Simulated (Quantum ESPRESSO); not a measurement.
# CaF2 (Fluorite): zone-centre phonons

Aim: the zone-centre modes of CaF2 (Fluorite).

Method: DFT PBE, scalar-relativistic, plane waves, GBRV ultrasoft pseudopotentials, in Quantum ESPRESSO 7.5.

**Measured values to reproduce.**

“Microwave characterisation of CaF2 at cryogenic temperatures using a dielectric resonator technique” (2012, arxiv:1209.0110) reports for CaF2, fluorite, by TE011 dielectric resonator (Bridgman-grown crystal machined into a cylinder, 15 K): static dielectric constant (real relative permittivity at 29.25 GHz, 15 K) 6.483 ± 0.026 [Microwave value at 29.25 GHz; abstract gives 6.484 at 15 K; uncertainty dominated by …].

**1. The structure**

Symmetry: Fm-3m, No. 225, cubic system. The conventional cell has a = 5.462 Å, b = 5.462 Å, c = 5.462 Å, α = 90.00°, β = 90.00°, γ = 90.00°. Nearest to Ca lie 8 F at 2.37 Å. Nearest to F lie 4 Ca at 2.37 Å. Farther neighbours and most contacts between anions are not listed.

**2. A probe with smearing**

A cheap run with smearing and empty bands tells whether the crystal has a gap, which decides between fixed occupations and smearing later on.

Input file probe.in:

```
&CONTROL
  calculation = 'scf'
  prefix      = 'x'
  outdir      = './tmp'
  pseudo_dir  = './pseudo'
  tprnfor     = .true.
  tstress     = .true.
  verbosity   = 'high'
/
&SYSTEM
  ibrav       = 0
  nat         = 3
  ntyp        = 2
  ecutwfc     = 55.0
  ecutrho     = 440.0
  occupations = 'smearing'
  smearing    = 'gaussian'
  degauss     = 0.01
/
&ELECTRONS
  conv_thr         = 1.0d-07
  mixing_beta      = 0.7
  electron_maxstep = 100
/
ATOMIC_SPECIES
 Ca     40.0780  Ca.upf
 F      18.9984  F.upf
CELL_PARAMETERS angstrom
    -2.731000000    0.000000000    2.731000000
     0.000000000    2.731000000    2.731000000
    -2.731000000    2.731000000    0.000000000
ATOMIC_POSITIONS crystal
 Ca     0.000000000   0.000000000   0.000000000
 F      0.750000000   0.750000000   0.750000000
 F      0.250000000   0.250000000   0.250000000
K_POINTS automatic
 6 6 6 0 0 0
```

Run with:

```bash
OMP_NUM_THREADS=1 mpirun -n 4 pw.x -nk 4 -in probe.in > probe.out
```

What it wrote:

```text
[banners, grids, parts of the stress and lines that vanish by symmetry left out]
Program PWSCF v.7.5
     Message from routine setup:
     using ibrav=0 with symmetry is DISCOURAGED, use correct ibrav instead
[...]
kinetic-energy cutoff     =      55.0000  Ry
     charge density cutoff     =     440.0000  Ry
     scf convergence threshold =      1.0E-07
[...]
Exchange-correlation=  SLA  PW   PBX  PBC
                           (   1   4   3   4   0   0   0)
[...]
48 Sym. Ops., with inversion, found
[...]
(     0          1          0      )
                  (     0          0          1      )
[...]
(  0.0000000  1.0000000  0.0000000 )
                  ( -0.0000000 -0.0000000  1.0000000 )
[...]
(     1          0         -1      )
                  (     0          0         -1      )
[...]
(     0          1         -1      )
                  (     0          1          0      )
[...]
( -1.0000000  0.0000000  0.0000000 )
                  (  0.0000000  1.0000000 -0.0000000 )
[...]
number of k points=    16  Gaussian smearing, width (Ry)=  0.0100
[...]
End of self-consistent calculation
[...]
the Fermi energy is     9.7047 ev
!    total energy              =    -172.70942730 Ry
[...]
convergence has been achieved in   7 iterations
[...]
atom    1 type  1   force =     0.00000000    0.00000000    0.00000000
     atom    2 type  2   force =    -0.00000000   -0.00000000    0.00000000
     atom    3 type  2   force =     0.00000000    0.00000000    0.00000000
[...]
Total force =     0.000000     Total SCF correction =     0.000000
[...]
total   stress  (Ry/bohr**3)                   (kbar)     P=       20.15
[...]
XML data file, charge density, pseudopotentials, collected wavefunctions

   JOB DONE.
```

Wall time 3.5 s (4 MPI ranks of Arm Neoverse V2, shared host); 13 s of CPU time.

Numbers from this step:

```
volume per atom   : 13.58 Å³
pressure          : 2.015 GPa
gap on the k-mesh : 7.290 eV
```

A gap of 7.3 eV opens on this mesh, so the crystal is taken as an insulator; the start stands at 2.0 GPa.

**3. Relaxing the cell and atoms**

The relaxation runs at a cutoff a fifth above that of the response, since stress converges more slowly with the basis than frequencies do. Forces and stress are brought to rest with tight thresholds.

Input file relax.in:

```
&CONTROL
  calculation   = 'vc-relax'
  prefix        = 'x'
  outdir        = './tmp'
  pseudo_dir    = './pseudo'
  tprnfor       = .true.
  tstress       = .true.
  forc_conv_thr = 2.0d-05
  etot_conv_thr = 1.0d-07
  nstep         = 40
/
&SYSTEM
  ibrav       = 0
  nat         = 3
  ntyp        = 2
  ecutwfc     = 66
  ecutrho     = 528.0
  occupations = 'fixed'
  nbnd        = 14
/
&ELECTRONS
  conv_thr         = 1.0d-11
  mixing_beta      = 0.7
  electron_maxstep = 100
/
&IONS
/
&CELL
  press_conv_thr = 0.2
/
ATOMIC_SPECIES
 Ca     40.0780  Ca.upf
 F      18.9984  F.upf
CELL_PARAMETERS angstrom
    -2.731000000    0.000000000    2.731000000
     0.000000000    2.731000000    2.731000000
    -2.731000000    2.731000000    0.000000000
ATOMIC_POSITIONS crystal
 Ca     0.000000000   0.000000000   0.000000000
 F      0.750000000   0.750000000   0.750000000
 F      0.250000000   0.250000000   0.250000000
K_POINTS automatic
 8 8 8 0 0 0
```

Run with:

```bash
OMP_NUM_THREADS=1 mpirun -n 4 pw.x -nk 4 -in relax.in > relax.out
```

What it wrote:

```text
[banners, grids, parts of the stress and lines that vanish by symmetry left out]
[banner, memory and clock lines left out]
Program PWSCF v.7.5

[...]
kinetic-energy cutoff     =      66.0000  Ry
     charge density cutoff     =     528.0000  Ry
     scf convergence threshold =      1.0E-11
[...]
energy convergence thresh.=      1.0E-07
     force convergence thresh. =      2.0E-05
     press convergence thresh. =      2.0E-01
     Exchange-correlation=  SLA  PW   PBX  PBC
                           (   1   4   3   4   0   0   0)
[...]
48 Sym. Ops., with inversion, found
[...]
number of k points=    29
[...]
End of self-consistent calculation
[...]
highest occupied, lowest unoccupied level (ev):     3.3703   10.6606
!    total energy              =    -172.70947360 Ry
[...]
convergence has been achieved in  13 iterations
[...]
atom    1 type  1   force =     0.00000000    0.00000000   -0.00000000
     atom    2 type  2   force =    -0.00000000    0.00000000   -0.00000000
     atom    3 type  2   force =     0.00000000   -0.00000000   -0.00000000
     Total force =     0.000000     Total SCF correction =     0.000000
[...]
total   stress  (Ry/bohr**3)                   (kbar)     P=       21.35
[...]
number of bfgs steps    =   0
[...]
CELL_PARAMETERS (angstrom)
[...]
ATOMIC_POSITIONS (crystal)
Ca              -0.0000000000        0.0000000000        0.0000000000
F                0.7500000000        0.7500000000        0.7500000000
F                0.2500000000        0.2500000000        0.2500000000
[...]
New effective cutoffs (rho, wfc):  523.87   65.51
[...]
End of self-consistent calculation
[...]
highest occupied, lowest unoccupied level (ev):     3.2656   10.4915
!    total energy              =    -172.70981428 Ry
[...]
convergence has been achieved in   8 iterations
[...]
atom    1 type  1   force =     0.00000000    0.00000000    0.00000000
     atom    2 type  2   force =    -0.00000000   -0.00000000   -0.00000000
     atom    3 type  2   force =     0.00000000    0.00000000    0.00000000
     Total force =     0.000000     Total SCF correction =     0.000000
[...]
total   stress  (Ry/bohr**3)                   (kbar)     P=       12.12
[...]
number of bfgs steps    =   1
[...]
CELL_PARAMETERS (angstrom)
[...]
ATOMIC_POSITIONS (crystal)
Ca              -0.0000000000        0.0000000000       -0.0000000000
[...]
New effective cutoffs (rho, wfc):  519.73   64.99
[...]
End of self-consistent calculation
[...]
highest occupied, lowest unoccupied level (ev):     3.1525   10.3083
!    total energy              =    -172.70997840 Ry
[...]
convergence has been achieved in   9 iterations
[...]
atom    1 type  1   force =    -0.00000000   -0.00000000    0.00000000
     atom    2 type  2   force =    -0.00000000   -0.00000000    0.00000000
     atom    3 type  2   force =     0.00000000    0.00000000    0.00000000
     Total force =     0.000000     Total SCF correction =     0.000000
[...]
total   stress  (Ry/bohr**3)                   (kbar)     P=        2.49
[...]
number of bfgs steps    =   2
[...]
CELL_PARAMETERS (angstrom)
[...]
ATOMIC_POSITIONS (crystal)
[...]
New effective cutoffs (rho, wfc):  518.65   64.85
[...]
End of self-consistent calculation
[...]
highest occupied, lowest unoccupied level (ev):     3.1232   10.2609
!    total energy              =    -172.70998598 Ry
[...]
convergence has been achieved in   8 iterations
[...]
atom    1 type  1   force =     0.00000000    0.00000000    0.00000000
     atom    2 type  2   force =    -0.00000000   -0.00000000    0.00000000
     atom    3 type  2   force =     0.00000000    0.00000000   -0.00000000
     Total force =     0.000000     Total SCF correction =     0.000000
[...]
total   stress  (Ry/bohr**3)                   (kbar)     P=        0.06
[...]
number of bfgs steps    =   3
[...]
small trust_radius: resetting bfgs history
[...]
CELL_PARAMETERS (angstrom)
[...]
ATOMIC_POSITIONS (crystal)
[...]
New effective cutoffs (rho, wfc):  518.64   64.85
[...]
End of self-consistent calculation
[...]
highest occupied, lowest unoccupied level (ev):     3.1229   10.2604
!    total energy              =    -172.70998599 Ry
[...]
convergence has been achieved in   5 iterations
[...]
atom    1 type  1   force =    -0.00000000    0.00000000    0.00000000
     atom    2 type  2   force =     0.00000000   -0.00000000   -0.00000000
     atom    3 type  2   force =     0.00000000   -0.00000000    0.00000000
     Total force =     0.000000     Total SCF correction =     0.000000
[...]
total   stress  (Ry/bohr**3)                   (kbar)     P=        0.04
[...]
bfgs converged in   5 scf cycles and   4 bfgs steps
[...]
End of BFGS Geometry Optimization
     Final enthalpy           =    -172.7099859858 Ry
     File ./tmp/x.bfgs deleted, as requested
[...]
CELL_PARAMETERS (angstrom)
[...]
ATOMIC_POSITIONS (crystal)
[...]
F                0.7500000000        0.7500000000        0.7500000000
F                0.2500000000        0.2500000000        0.2500000000
[...]
Final scf calculation at the relaxed structure.
[...]
kinetic-energy cutoff     =      66.0000  Ry
     charge density cutoff     =     528.0000  Ry
     scf convergence threshold =      1.0E-13
[...]
press convergence thresh. =      2.0E-01
     Exchange-correlation=  SLA  PW   PBX  PBC
                           (   1   4   3   4   0   0   0)
[...]
48 Sym. Ops., with inversion, found
[...]
number of k points=    29
[...]
End of self-consistent calculation
[...]
highest occupied, lowest unoccupied level (ev):     3.1229   10.2604
!    total energy              =    -172.70999093 Ry
[...]
convergence has been achieved in  14 iterations
[...]
atom    1 type  1   force =     0.00000000   -0.00000000    0.00000000
     atom    2 type  2   force =    -0.00000000   -0.00000000   -0.00000000
     atom    3 type  2   force =     0.00000000    0.00000000    0.00000000
     Total force =     0.000000     Total SCF correction =     0.000000
[...]
total   stress  (Ry/bohr**3)                   (kbar)     P=        0.01
[...]
XML data file, charge density, pseudopotentials, collected wavefunctions
```

Wall time 41 s (4 MPI ranks); 2.7 min of CPU time.

Relaxation path:

| step | energy less that of the first step (eV) | largest force (eV/Å) | pressure (GPa) | volume (Å³) |
| --- | --- | --- | --- | --- |
| 1 | 0.0000 | 0.0000 | 2.14 | 40.74 |
| 2 | -0.0046 | 0.0000 | 1.21 | 41.18 |
| 3 | -0.0069 | 0.0000 | 0.25 | 41.68 |
| 4 | -0.0070 | 0.0000 | 0.01 | 41.81 |
| 5 | -0.0070 | 0.0000 | 0.00 | 41.81 |
| 6 | -0.0070 | 0.0000 | 0.00 | 41.81 |

| conventional cell, symmetrised | before | after | change |
| --- | --- | --- | --- |
| a (Å) | 5.462 | 5.509 | +0.9 % |
| b (Å) | 5.462 | 5.509 | +0.9 % |
| c (Å) | 5.462 | 5.509 | +0.9 % |
| volume (Å³/atom) | 13.58 | 13.94 | +2.6 % |

Final coordinates:

```xyz
3
Lattice="-2.7547 0.0000 2.7547 0.0000 2.7547 2.7547 -2.7547 2.7547 0.0000" Properties=species:S:1:pos:R:3 pbc="T T T"
Ca    0.0000    0.0000    0.0000
F    -4.1320    4.1320    4.1320
F    -1.3773    1.3773    1.3773
```

The last row of the table of steps is pw.x's closing run on a basis chosen anew for the final cell, so its energy can jump.

Read from the output:

```
volume per atom   : 13.94 Å³
pressure          : 0.001 GPa
gap on the k-mesh : 7.138 eV
```

The volume changes by +2.6 % from the cell with which this run began.

**4. Self-consistent run for the response**

Perturbation theory inherits every error of the wavefunctions, so the threshold is set near the limit of the arithmetic. With a gap, occupations are fixed, which also allows the response to an electric field.

Input file scf.in:

```
&CONTROL
  calculation = 'scf'
  prefix      = 'x'
  outdir      = './tmp'
  pseudo_dir  = './pseudo'
  tprnfor     = .true.
  tstress     = .true.
/
&SYSTEM
  ibrav       = 0
  nat         = 3
  ntyp        = 2
  ecutwfc     = 55.0
  ecutrho     = 440.0
  occupations = 'fixed'
  nbnd        = 14
/
&ELECTRONS
  conv_thr         = 1.0d-12
  mixing_beta      = 0.7
  electron_maxstep = 100
/
ATOMIC_SPECIES
 Ca     40.0780  Ca.upf
 F      18.9984  F.upf
CELL_PARAMETERS angstrom
    -2.754689231    0.000000000    2.754689231
     0.000000000    2.754689231    2.754689231
    -2.754689231    2.754689231    0.000000000
ATOMIC_POSITIONS crystal
 Ca     0.000000000   0.000000000   0.000000000
 F      0.750000000   0.750000000   0.750000000
 F      0.250000000   0.250000000   0.250000000
K_POINTS automatic
 8 8 8 0 0 0
```

Run with:

```bash
OMP_NUM_THREADS=1 mpirun -n 4 pw.x -nk 4 -in scf.in > scf.out
```

What it wrote:

```text
[banners, grids, parts of the stress and lines that vanish by symmetry left out]
[banner, memory and clock lines left out]
Program PWSCF v.7.5

[...]
kinetic-energy cutoff     =      55.0000  Ry
     charge density cutoff     =     440.0000  Ry
     scf convergence threshold =      1.0E-12
[...]
Exchange-correlation=  SLA  PW   PBX  PBC
                           (   1   4   3   4   0   0   0)
[...]
48 Sym. Ops., with inversion, found
[...]
number of k points=    29
[...]
End of self-consistent calculation
[...]
highest occupied, lowest unoccupied level (ev):     3.1229   10.2605
!    total energy              =    -172.70994695 Ry
[...]
convergence has been achieved in  13 iterations
[...]
atom    1 type  1   force =    -0.00000000    0.00000000   -0.00000000
     atom    2 type  2   force =    -0.00000000    0.00000000   -0.00000000
     atom    3 type  2   force =     0.00000000   -0.00000000    0.00000000
     Total force =     0.000000     Total SCF correction =     0.000000
[...]
total   stress  (Ry/bohr**3)                   (kbar)     P=       -0.07
[...]
XML data file, charge density, pseudopotentials, collected wavefunctions
```

Elapsed: 6.8 s, on 4 MPI ranks; 27 s of CPU time.

Read from the output:

```yaml
pressure: -0.007000 GPa
```

The cell stands at -0.0070 GPa, close enough for phonons.

(Part 1 of 5 ends here.)

[Host names and launcher messages were left out of these logs when they were recorded.]

[Logs are printed without paths, hosts, clocks, repeated set-up lines and the standing remarks that a program may print on its own settings, such as how far it seeks lower states.]

[Hosts, paths, dates, database ids (printed as entryN), source tags and the programs' standing remarks are cut or masked in the printed files.]
